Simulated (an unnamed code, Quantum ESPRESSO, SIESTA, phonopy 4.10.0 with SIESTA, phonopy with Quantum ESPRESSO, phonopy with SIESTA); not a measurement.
# AgI (F-43m): converging finite-displacement phonons, part 2 of 2

Aim: how the phonons of AgI (F-43m) from displaced cells move with one setting.

Quantum ESPRESSO 7.5; DFT LDA, scalar-relativistic, plane waves, JTH PAW pseudopotentials (first level; the others are named where they enter).

So far, highest optical zone-centre mode (no LO-TO term) (cm⁻¹): step 5 (force constants by phonopy, Quantum ESPRESSO LDA (own cell)) 120; step 7 (from forces to phonons, k mesh 8×8×8) 137.

The database entry behind the starting cell differs from later determinations by our own check (about 0.3 % short), so it need not match the best structure at ambient conditions.

## Step 10: From forces to phonons, k mesh 2×2×2

Level of this step: DFT LDA, numerical atomic orbitals (SZ), PseudoDojo norm-conserving pseudopotentials converted to PSML (phonopy 4.10.0 with SIESTA).

phonons.py

```python
import numpy as np
import phonopy

ph = phonopy.load('phonopy_disp.yaml', produce_fc=False, is_nac=False)
f = np.load('forces.npy')
ph.forces = f - f.mean(axis=1, keepdims=True)
ph.produce_force_constants()
ph.symmetrize_force_constants()
ph.run_qpoints([[0, 0, 0]])
print('THz', np.round(ph.qpoints.frequencies[0], 3))
ph.set_irreps([0, 0, 0], degeneracy_tolerance=0.05)
ph.show_irreps()
```

Command:

```
$ python phonons.py
```

Output:

```text
THz [-0.     0.     0.     4.056  4.056  4.056]

-------------------------------
  Irreducible representations
-------------------------------
q-point: [0. 0. 0.]
Point group: -43m
Point group at q-point: -43m

Original rotation matrices:

     1         2         3         4         5         6
 --------  --------  --------  --------  --------  --------
  1  0  0  -1 -1 -1   0  1  0   0  0  1   0  0  1   1  0  0
  0  1  0   0  0  1   1  0  0  -1 -1 -1  -1 -1 -1   0  1  0
  0  0  1   1  0  0  -1 -1 -1   0  1  0   1  0  0  -1 -1 -1

     7         8         9        10        11        12
 --------  --------  --------  --------  --------  --------
[...]
13        14        15        16        17        18
 --------  --------  --------  --------  --------  --------
[...]
19        20        21        22        23        24
[...]
Transformation matrix:

-0.500  0.000 -0.500
 0.000  0.500  0.500
 0.500  0.500  0.000

Rotation matrices after transformation matrix:

     E        S4        C2        S4        C2        sgd
[...]
C2        sgd       C3        sgd       C3        S4
[...]
C3        sgd       C3        S4        C3        S4
 --------  --------  --------  --------  --------  --------
[...]
C3        sgd       C3        sgd       C3        S4
 --------  --------  --------  --------  --------  --------
[...]
0  0  1   0  0 -1   0  0 -1   0  0  1   0  0 -1   0  0  1
 -1  0  0   0 -1  0   1  0  0   0  1  0  -1  0  0   0 -1  0

Character table:

  1 (  -0.000): T2
    ( 3,   0.0) ( 1, 180.0) ( 1, 180.0) ( 1, 180.0) ( 1, 180.0) ( 1,   0.0)
    ( 1, 180.0) ( 1,   0.0) ( 0,   0.0) ( 1,   0.0) ( 0,   0.0) ( 1, 180.0)
    ( 0,   0.0) ( 1,   0.0) ( 0,   0.0) ( 1, 180.0) ( 0,   0.0) ( 1, 180.0)
[...]
4 (   4.056): T2
[...]
( 0,   0.0) ( 1,   0.0) ( 0,   0.0) ( 1, 180.0) ( 0,   0.0) ( 1, 180.0)
    ( 0,   0.0) ( 1,   0.0) ( 0,   0.0) ( 1,   0.0) ( 0,   0.0) ( 1, 180.0)
```

The highest optical mode goes from 120 cm⁻¹ in the first run to 135 cm⁻¹ in the same cell.

## Step 11: The two compared: Quantum ESPRESSO LDA JTH PAW 40 (own cell) and SIESTA LDA SZ, k 2x2x2

Worked out from the results:

* root-mean-square difference: 15.35 cm⁻¹
* largest difference: 15.35 cm⁻¹

Optical modes, paired by symmetry label. Frequencies side by side, by row:

```tsv
q (reciprocal lattice)	mode	Quantum ESPRESSO LDA JTH PAW 40 (own cell) (cm⁻¹)	SIESTA LDA SZ, k 2x2x2 (cm⁻¹)
0 0 0	4	119.9	135.3
0 0 0	5	119.9	135.3
0 0 0	6	119.9	135.3
```

The largest difference on the solved modes is 15.3 cm⁻¹, 13 % of the first level's highest frequency, on a mode that goes from 120 to 135 cm⁻¹.

## Step 12: Displaced cells, k mesh 3×3×3

forces.py

```python
import os
import numpy as np
from ase.io import read, write
from ase.units import Rydberg
from ase.calculators.siesta import Siesta
from ase.calculators.siesta.parameters import Species
from glob import glob

def calculator(label):
    return Siesta(label='siesta', directory=label, command='mpirun -n 2 siesta < PREFIX.fdf > PREFIX.out', xc='PW92', basis_set='SZ',
                  energy_shift=0.002 * Rydberg, mesh_cutoff=800 * Rydberg, spin='non-polarized', pseudo_path=os.path.abspath('pseudo'), symlink_pseudos=True,
                  species=[Species(symbol=e, basis_set='SZ', pseudopotential=e + '.psml') for e in ['Ag', 'I']],
                  fdf_arguments={'kgrid.MonkhorstPack': ['3 0 0 0.0', '0 3 0 0.0', '0 0 3 0.0'], 'SCF.DM.Tolerance': 1e-6, 'MaxSCFIterations': 200, 'SCF.MustConverge': True,
                                 'ElectronicTemperature': '0.01 eV', 'SCF.Mixer.Weight': 0.2, 'SCF.Mixer.History': 8, 'Diag.ParallelOverK': True,
                                 'Grid.CellSampling': ['0.5 0.5 0.0', '0.5 0.0 0.5', '0.0 0.5 0.5']})

forces = []
for name in sorted(glob('POSCAR-*')):
    atoms = read(name, format='vasp')
    atoms.calc = calculator(name.replace('POSCAR', 'disp'))
    forces.append(atoms.get_forces())
    print(name, 'energy', round(atoms.get_potential_energy(), 6), 'eV  largest force', round(float(abs(forces[-1]).max()), 5), 'eV/A', flush=True)
np.save('forces.npy', np.array(forces))
```

POSCAR

```
Ag I 
 1.0000000000000000
    -3.1841124999999999    0.0000000000000000    3.1841124999999999
     0.0000000000000000    3.1841125000000003    3.1841125000000003
    -3.1841125000000003    3.1841125000000008    0.0000000000000000
 Ag  I  
   1   1
Direct
 -0.0000000000000000  0.0000000000000000 -0.0000000000000000
  0.2500000000000000  0.2500000000000000  0.2500000000000000
```

displace.py

```python
import phonopy
from phonopy.interface.calculator import read_crystal_structure, write_supercells_with_displacements

cell, info = read_crystal_structure('POSCAR', interface_mode='vasp')
ph = phonopy.Phonopy(cell, supercell_matrix=[1, 1, 1], primitive_matrix='P')
ph.generate_displacements(distance=0.02)
write_supercells_with_displacements('vasp', ph.supercell, ph.supercells_with_displacements)
ph.save('phonopy_disp.yaml')
print(len(ph.supercells_with_displacements), 'displaced supercells of', len(ph.supercell), 'atoms')
```

Command:

```
$ python displace.py
$ python forces.py
```

Output:

```text
POSCAR-001 energy -4569.351257 eV  largest force 0.05627 eV/A
POSCAR-002 energy -4569.351258 eV  largest force 0.05622 eV/A
```

The largest force component is 0.056 eV/Å.

## Step 13: Force constants by phonopy, k mesh 3×3×3

phonons.py is that of step 10.

Command:

```
$ python phonons.py
```

Output:

```text
THz [-0.     0.     0.     4.081  4.081  4.081]

-------------------------------
  Irreducible representations
-------------------------------
q-point: [0. 0. 0.]
Point group: -43m
Point group at q-point: -43m

Original rotation matrices:

     1         2         3         4         5         6
 --------  --------  --------  --------  --------  --------
  1  0  0  -1 -1 -1   0  1  0   0  0  1   0  0  1   1  0  0
  0  1  0   0  0  1   1  0  0  -1 -1 -1  -1 -1 -1   0  1  0
  0  0  1   1  0  0  -1 -1 -1   0  1  0   1  0  0  -1 -1 -1

     7         8         9        10        11        12
 --------  --------  --------  --------  --------  --------
[...]
13        14        15        16        17        18
 --------  --------  --------  --------  --------  --------
[...]
19        20        21        22        23        24
[...]
Transformation matrix:

-0.500  0.000 -0.500
 0.000  0.500  0.500
 0.500  0.500  0.000

Rotation matrices after transformation matrix:

     E        S4        C2        S4        C2        sgd
[...]
C2        sgd       C3        sgd       C3        S4
[...]
C3        sgd       C3        S4        C3        S4
 --------  --------  --------  --------  --------  --------
[...]
C3        sgd       C3        sgd       C3        S4
 --------  --------  --------  --------  --------  --------
[...]
0  0  1   0  0 -1   0  0 -1   0  0  1   0  0 -1   0  0  1
 -1  0  0   0 -1  0   1  0  0   0  1  0  -1  0  0   0 -1  0

Character table:

  1 (  -0.000): T2
    ( 3,   0.0) ( 1, 180.0) ( 1, 180.0) ( 1, 180.0) ( 1, 180.0) ( 1,   0.0)
    ( 1, 180.0) ( 1,   0.0) ( 0,   0.0) ( 1,   0.0) ( 0,   0.0) ( 1, 180.0)
    ( 0,   0.0) ( 1,   0.0) ( 0,   0.0) ( 1, 180.0) ( 0,   0.0) ( 1, 180.0)
[...]
4 (   4.081): T2
[...]
( 0,   0.0) ( 1,   0.0) ( 0,   0.0) ( 1, 180.0) ( 0,   0.0) ( 1, 180.0)
    ( 0,   0.0) ( 1,   0.0) ( 0,   0.0) ( 1,   0.0) ( 0,   0.0) ( 1, 180.0)
```

The highest optical mode goes from 120 cm⁻¹ in the first run to 136 cm⁻¹ in the same cell.

## Step 14: Side by side: Quantum ESPRESSO LDA JTH PAW 40 (own cell) and SIESTA LDA SZ, k 3x3x3

Worked out from the results:

- root-mean-square difference: 16.2 cm⁻¹
- largest difference: 16.2 cm⁻¹

Optical modes, paired by symmetry label. Frequencies side by side, by row:

```tsv
q (reciprocal lattice)	mode	Quantum ESPRESSO LDA JTH PAW 40 (own cell) (cm⁻¹)	SIESTA LDA SZ, k 3x3x3 (cm⁻¹)
0 0 0	4	119.9	136.1
0 0 0	5	119.9	136.1
0 0 0	6	119.9	136.1
```

The largest difference on the solved modes is 16.2 cm⁻¹, 14 % of the first level's highest frequency, on a mode that goes from 120 to 136 cm⁻¹.

## Step 15: Forces on displaced atoms, k mesh 4×4×4

forces.py: that of step 12 with these lines changed.

```diff
@@ -12,3 +12,3 @@
                   species=[Species(symbol=e, basis_set='SZ', pseudopotential=e + '.psml') for e in ['Ag', 'I']],
-                  fdf_arguments={'kgrid.MonkhorstPack': ['3 0 0 0.0', '0 3 0 0.0', '0 0 3 0.0'], 'SCF.DM.Tolerance': 1e-6, 'MaxSCFIterations': 200, 'SCF.MustConverge': True,
+                  fdf_arguments={'kgrid.MonkhorstPack': ['4 0 0 0.0', '0 4 0 0.0', '0 0 4 0.0'], 'SCF.DM.Tolerance': 1e-6, 'MaxSCFIterations': 200, 'SCF.MustConverge': True,
                                  'ElectronicTemperature': '0.01 eV', 'SCF.Mixer.Weight': 0.2, 'SCF.Mixer.History': 8, 'Diag.ParallelOverK': True,
```

POSCAR is that of step 12.

displace.py is that of step 12.

Command:

```
$ python displace.py
$ python forces.py
```

Output:

```text
POSCAR-001 energy -4569.407616 eV  largest force 0.05646 eV/A
POSCAR-002 energy -4569.407616 eV  largest force 0.05643 eV/A
```

The largest force component is 0.056 eV/Å.

## Step 16: From forces to phonons, k mesh 4×4×4

phonons.py is that of step 13.

Command:

```
$ python phonons.py
```

Output:

```text
THz [-0.     0.     0.     4.088  4.088  4.088]

-------------------------------
  Irreducible representations
-------------------------------
q-point: [0. 0. 0.]
Point group: -43m
Point group at q-point: -43m

Original rotation matrices:

     1         2         3         4         5         6
 --------  --------  --------  --------  --------  --------
  1  0  0  -1 -1 -1   0  1  0   0  0  1   0  0  1   1  0  0
  0  1  0   0  0  1   1  0  0  -1 -1 -1  -1 -1 -1   0  1  0
  0  0  1   1  0  0  -1 -1 -1   0  1  0   1  0  0  -1 -1 -1

     7         8         9        10        11        12
 --------  --------  --------  --------  --------  --------
[...]
13        14        15        16        17        18
 --------  --------  --------  --------  --------  --------
[...]
19        20        21        22        23        24
[...]
Transformation matrix:

-0.500  0.000 -0.500
 0.000  0.500  0.500
 0.500  0.500  0.000

Rotation matrices after transformation matrix:

     E        S4        C2        S4        C2        sgd
[...]
C2        sgd       C3        sgd       C3        S4
[...]
C3        sgd       C3        S4        C3        S4
 --------  --------  --------  --------  --------  --------
[...]
C3        sgd       C3        sgd       C3        S4
 --------  --------  --------  --------  --------  --------
[...]
0  0  1   0  0 -1   0  0 -1   0  0  1   0  0 -1   0  0  1
 -1  0  0   0 -1  0   1  0  0   0  1  0  -1  0  0   0 -1  0

Character table:

  1 (  -0.000): T2
    ( 3,   0.0) ( 1, 180.0) ( 1, 180.0) ( 1, 180.0) ( 1, 180.0) ( 1,   0.0)
    ( 1, 180.0) ( 1,   0.0) ( 0,   0.0) ( 1,   0.0) ( 0,   0.0) ( 1, 180.0)
    ( 0,   0.0) ( 1,   0.0) ( 0,   0.0) ( 1, 180.0) ( 0,   0.0) ( 1, 180.0)
[...]
4 (   4.088): T2
[...]
( 0,   0.0) ( 1,   0.0) ( 0,   0.0) ( 1, 180.0) ( 0,   0.0) ( 1, 180.0)
    ( 0,   0.0) ( 1,   0.0) ( 0,   0.0) ( 1,   0.0) ( 0,   0.0) ( 1, 180.0)
```

The highest optical mode goes from 120 cm⁻¹ in the first run to 136 cm⁻¹ in the same cell.

## Step 17: Side by side: Quantum ESPRESSO LDA JTH PAW 40 (own cell) and SIESTA LDA SZ, k 4x4x4

Worked out from the results:

* root-mean-square difference: 16.44 cm⁻¹
* largest difference: 16.44 cm⁻¹

Optical modes, paired by symmetry label. Frequencies side by side, by row:

```tsv
q (reciprocal lattice)	mode	Quantum ESPRESSO LDA JTH PAW 40 (own cell) (cm⁻¹)	SIESTA LDA SZ, k 4x4x4 (cm⁻¹)
0 0 0	4	119.9	136.4
0 0 0	5	119.9	136.4
0 0 0	6	119.9	136.4
```

The largest difference on the solved modes is 16.4 cm⁻¹, 14 % of the first level's highest frequency, on a mode that goes from 120 to 136 cm⁻¹.

## Step 18: Forces on displaced atoms, k mesh 6×6×6

forces.py: that of step 15 with these lines changed.

```diff
@@ -12,3 +12,3 @@
                   species=[Species(symbol=e, basis_set='SZ', pseudopotential=e + '.psml') for e in ['Ag', 'I']],
-                  fdf_arguments={'kgrid.MonkhorstPack': ['4 0 0 0.0', '0 4 0 0.0', '0 0 4 0.0'], 'SCF.DM.Tolerance': 1e-6, 'MaxSCFIterations': 200, 'SCF.MustConverge': True,
+                  fdf_arguments={'kgrid.MonkhorstPack': ['6 0 0 0.0', '0 6 0 0.0', '0 0 6 0.0'], 'SCF.DM.Tolerance': 1e-6, 'MaxSCFIterations': 200, 'SCF.MustConverge': True,
                                  'ElectronicTemperature': '0.01 eV', 'SCF.Mixer.Weight': 0.2, 'SCF.Mixer.History': 8, 'Diag.ParallelOverK': True,
```

POSCAR is that of step 15.

displace.py is that of step 15.

Command:

```
$ python displace.py
$ python forces.py
```

Output:

```text
POSCAR-001 energy -4569.419815 eV  largest force 0.0566 eV/A
POSCAR-002 energy -4569.419815 eV  largest force 0.05657 eV/A
```

The largest force component is 0.057 eV/Å.

## Step 19: Force constants by phonopy, k mesh 6×6×6

phonons.py is that of step 16.

Command:

```
$ python phonons.py
```

Output:

```text
THz [-0.    -0.     0.     4.093  4.093  4.093]

-------------------------------
  Irreducible representations
-------------------------------
q-point: [0. 0. 0.]
Point group: -43m
Point group at q-point: -43m

Original rotation matrices:

     1         2         3         4         5         6
 --------  --------  --------  --------  --------  --------
  1  0  0  -1 -1 -1   0  1  0   0  0  1   0  0  1   1  0  0
  0  1  0   0  0  1   1  0  0  -1 -1 -1  -1 -1 -1   0  1  0
  0  0  1   1  0  0  -1 -1 -1   0  1  0   1  0  0  -1 -1 -1

     7         8         9        10        11        12
 --------  --------  --------  --------  --------  --------
[...]
13        14        15        16        17        18
 --------  --------  --------  --------  --------  --------
[...]
19        20        21        22        23        24
[...]
Transformation matrix:

-0.500  0.000 -0.500
 0.000  0.500  0.500
 0.500  0.500  0.000

Rotation matrices after transformation matrix:

     E        S4        C2        S4        C2        sgd
[...]
C2        sgd       C3        sgd       C3        S4
[...]
C3        sgd       C3        S4        C3        S4
 --------  --------  --------  --------  --------  --------
[...]
C3        sgd       C3        sgd       C3        S4
 --------  --------  --------  --------  --------  --------
[...]
0  0  1   0  0 -1   0  0 -1   0  0  1   0  0 -1   0  0  1
 -1  0  0   0 -1  0   1  0  0   0  1  0  -1  0  0   0 -1  0

Character table:

  1 (  -0.000): T2
    ( 3,   0.0) ( 1, 180.0) ( 1, 180.0) ( 1, 180.0) ( 1, 180.0) ( 1,   0.0)
    ( 1, 180.0) ( 1,   0.0) ( 0,   0.0) ( 1,   0.0) ( 0,   0.0) ( 1, 180.0)
    ( 0,   0.0) ( 1,   0.0) ( 0,   0.0) ( 1, 180.0) ( 0,   0.0) ( 1, 180.0)
[...]
4 (   4.093): T2
[...]
( 0,   0.0) ( 1,   0.0) ( 0,   0.0) ( 1, 180.0) ( 0,   0.0) ( 1, 180.0)
    ( 0,   0.0) ( 1,   0.0) ( 0,   0.0) ( 1,   0.0) ( 0,   0.0) ( 1, 180.0)
```

The highest optical mode goes from 120 cm⁻¹ in the first run to 137 cm⁻¹ in the same cell.

## Step 20: The two compared: Quantum ESPRESSO LDA JTH PAW 40 (own cell) and SIESTA LDA SZ, k 6x6x6

Numbers from this step:

| Item | Value |
| --- | --- |
| root-mean-square difference | 16.61 cm⁻¹ |
| largest difference | 16.61 cm⁻¹ |

Optical modes, paired by symmetry label. Frequencies side by side, by row:

```tsv
q (reciprocal lattice)	mode	Quantum ESPRESSO LDA JTH PAW 40 (own cell) (cm⁻¹)	SIESTA LDA SZ, k 6x6x6 (cm⁻¹)
0 0 0	4	119.9	136.5
0 0 0	5	119.9	136.5
0 0 0	6	119.9	136.5
```

The largest difference on the solved modes is 16.6 cm⁻¹, 14 % of the first level's highest frequency, on a mode that goes from 120 to 137 cm⁻¹.

## Step 21: All levels side by side

Results are set side by side.

Optical modes at the zone centre, no LO-TO term. Levels:

```tsv
level	volume (Å³/atom)	highest (cm⁻¹)	median (cm⁻¹)	lowest optical (cm⁻¹)	imaginary modes
Quantum ESPRESSO LDA JTH PAW 40 (own cell)	32.28	119.9	119.9	119.9	0
SIESTA LDA SZ, k 8x8x8	32.28	136.6	136.6	136.6	0
SIESTA LDA SZ, k 2x2x2	32.28	135.3	135.3	135.3	0
SIESTA LDA SZ, k 3x3x3	32.28	136.1	136.1	136.1	0
SIESTA LDA SZ, k 4x4x4	32.28	136.4	136.4	136.4	0
SIESTA LDA SZ, k 6x6x6	32.28	136.5	136.5	136.5	0
```

The highest mode spans 119.9 to 136.6 cm⁻¹ over the rows.

## Step 22: Outcome

* space group after relaxation: F-43m
* highest and lowest optical mode, Quantum ESPRESSO LDA JTH PAW 40 (own cell): 120 and 120 cm⁻¹
* highest and lowest optical mode, SIESTA LDA SZ, k 8x8x8: 137 and 137 cm⁻¹
* highest and lowest optical mode, SIESTA LDA SZ, k 2x2x2: 135 and 135 cm⁻¹
* highest and lowest optical mode, SIESTA LDA SZ, k 3x3x3: 136 and 136 cm⁻¹
* highest and lowest optical mode, SIESTA LDA SZ, k 4x4x4: 136 and 136 cm⁻¹
* highest and lowest optical mode, SIESTA LDA SZ, k 6x6x6: 136 and 136 cm⁻¹
* highest optical zone-centre mode (no LO-TO term) (first level): 119.9 cm⁻¹

Beside k 8x8x8, k 3x3x3, k 4x4x4 and k 6x6x6 hold all modes within the tolerance of 1 cm⁻¹, while k 2x2x2 moves one by 1.3 cm⁻¹. Against the plane-wave reference k 8x8x8 misses by 14 % of its highest frequency (root mean square), an offset that the series doesn't resolve (program, basis, potentials). With Quantum ESPRESSO LDA the optical modes of AgI at the zone centre lie at 120 cm⁻¹, so it is stable at Γ. Without the LO-TO term the highest polar mode is the transverse one. No row of the table has an imaginary mode at the zone centre; other wavevectors were not solved. All members share one cell. These are harmonic frequencies at zero temperature: anharmonic shifts and linewidths and thermal expansion are left out. Spin-orbit coupling is left out, which can matter for the heavy elements here. The unnamed code's run uses PAW files made for PBE under another functional.

[Host names and launcher messages were left out of these logs when they were recorded.]

[Logs are printed without paths, hosts, clocks, repeated set-up lines and the standing remarks that a program may print on its own settings, such as how far it seeks lower states.]

[Hosts, paths, dates, database ids (printed as entryN), source tags and the programs' standing remarks are cut or masked in the printed files.]
